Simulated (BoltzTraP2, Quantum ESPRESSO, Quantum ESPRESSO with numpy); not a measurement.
## TlCl: electron mobility, acoustic against temperature, fitted and tested on a withheld row

The database entry behind the starting cell differs from later determinations by our own check (0.1 to 0.3 % short, probably kX units), so it need not match the best structure at ambient conditions.

System: TlCl, 1 Tl and 1 Cl in the cell, space group Pm-3m. Cell as run: a = 3.682, b = 3.682, c = 3.682 Å, angles 90.0, 90.0, 90.0°, 2 atoms. From the study “What limits the mobility in TlCl”.

Method: DFT LDA, scalar-relativistic, plane waves, GBRV ultrasoft pseudopotentials (Quantum ESPRESSO 7.5). Settings shared by all rows: cutoff 40 Ry, fixed occupations. The relaxation-time mobilities include in-scattering, computed again from the inputs after a first pass without it. The continuum model cannot tell whether a carrier traps itself on a few atoms, as holes do in many halides and oxides. Two models stand side by side: the polaron model dresses the carrier and counts polar modes alone, while the relaxation-time model keeps the bare mass and adds acoustic and impurity scattering, so their mobilities need not agree. Hellwarth's formula also reads low where kT is well under the phonon energy, by about 3kT/2ħω. These are closed-form models on parabolic, isotropic bands, good for trends.

Models at n = N_ionised = 1e16 cm^-3; no intervalley or optical deformation scattering.

Results; the value marked ? is withheld:

```csv
temperature (K),"electron mobility, acoustic (cm²/Vs)"
100,37300
150,20300
200,13200
300,7180
400,?
500,3340
700,2010
```

What electron mobility, acoustic should the row at temperature = 400 K hold? Fit a suitable law to the other rows.

**Law.** Phonon-limited mobilities often follow a power of the temperature over a limited range, a straight line of ln μ against ln T. Only rows from 200 K up are used. In symbols, ln μ = c0 + c1 ln T, with electron mobility, acoustic in cm²/Vs.

**Fit.** Least squares on 4 rows: the means are 5.94195 for ln T and 8.52168 for ln μ; the sums about the means are Sxx = 0.916402 and Sxy = -1.37617. So c1 = Sxy/Sxx = -1.5017 and c0 = 8.52168 − c1 × 5.94195 = 17.445.

```csv
temperature (K),ln T,ln μ,computed,fit,computed − fit
200,5.2983,9.4880,13200,13207.5,-7.5
300,5.7038,8.8791,7180,7183.9,-3.9
500,6.2146,8.1137,3340,3336.0,4.0
700,6.5511,7.6059,2010,2012.7,-2.7
```

The exponent is c1 = -1.5, so μ goes as T^-1.5 over this range. This recovers the T^(−3/2) law that the deformation-potential formula has built in.

**Prediction.** At temperature = 400 K, ln T = 5.9915, the fit gives ln μ = 8.4476, so the law predicts 4663.7 cm²/Vs. The computed value is 4660 cm²/Vs, 3.7 below the prediction (0.1 % of it). The row lies between fitted rows, so this is an interpolation.

Measured cost of this study's runs, whether or not they are used above (LDA, TlCl, 2 atoms), on shared hosts:

| program | run | k-mesh | cutoff | dense mesh | hardware | runs | wall time |
| --- | --- | --- | --- | --- | --- | --- | --- |
| Quantum ESPRESSO's pw.x | SCF | 6×6×6 | 40 Ry | – | 4 MPI ranks of Arm Neoverse V2 | 8 | 2.7 to 5 s each |
| Quantum ESPRESSO's pw.x | cell relaxation | 6×6×6 | 40 Ry | – | 4 MPI ranks of Arm Neoverse V2 | 1 | 19 s |
| Quantum ESPRESSO's pw.x | states at fixed density | 18×18×18 | 40 Ry | 18×18×18 | 4 MPI ranks of Arm Neoverse V2 | 1 | 19 s |
| Quantum ESPRESSO's pw.x | bands at fixed density | – | 40 Ry | – | 4 MPI ranks of Arm Neoverse V2 | 8 | 1.5 to 13 s each |
| BoltzTraP2 | BoltzTraP2 interpolation and integration | – | – | 18×18×18 | 4 threads of Arm Neoverse V2 | 1 | 7.1 s |
| Quantum ESPRESSO's ph.x | phonons by linear response | 6×6×6 | 40 Ry | – | 4 MPI ranks of Arm Neoverse V2 | 1 | 37 s |
| Quantum ESPRESSO's dynmat.x | zone-centre modes, IR and Raman | 6×6×6 | 40 Ry | – | 1 thread of Arm Neoverse V2 | 2 | 0.47 s each |

Each time is that of one step. Some steps read the files of earlier runs, which need not all be listed here.

[Launcher and loader lines and one remark on files are left out of these logs.]

[Logs are printed without paths, hosts, clocks, repeated set-up lines and the standing remarks that a program may print on its own settings, such as how far it seeks lower states.]

[Hosts, paths, dates, database ids (printed as entryN), source tags and the programs' standing remarks are cut or masked in the printed files.]
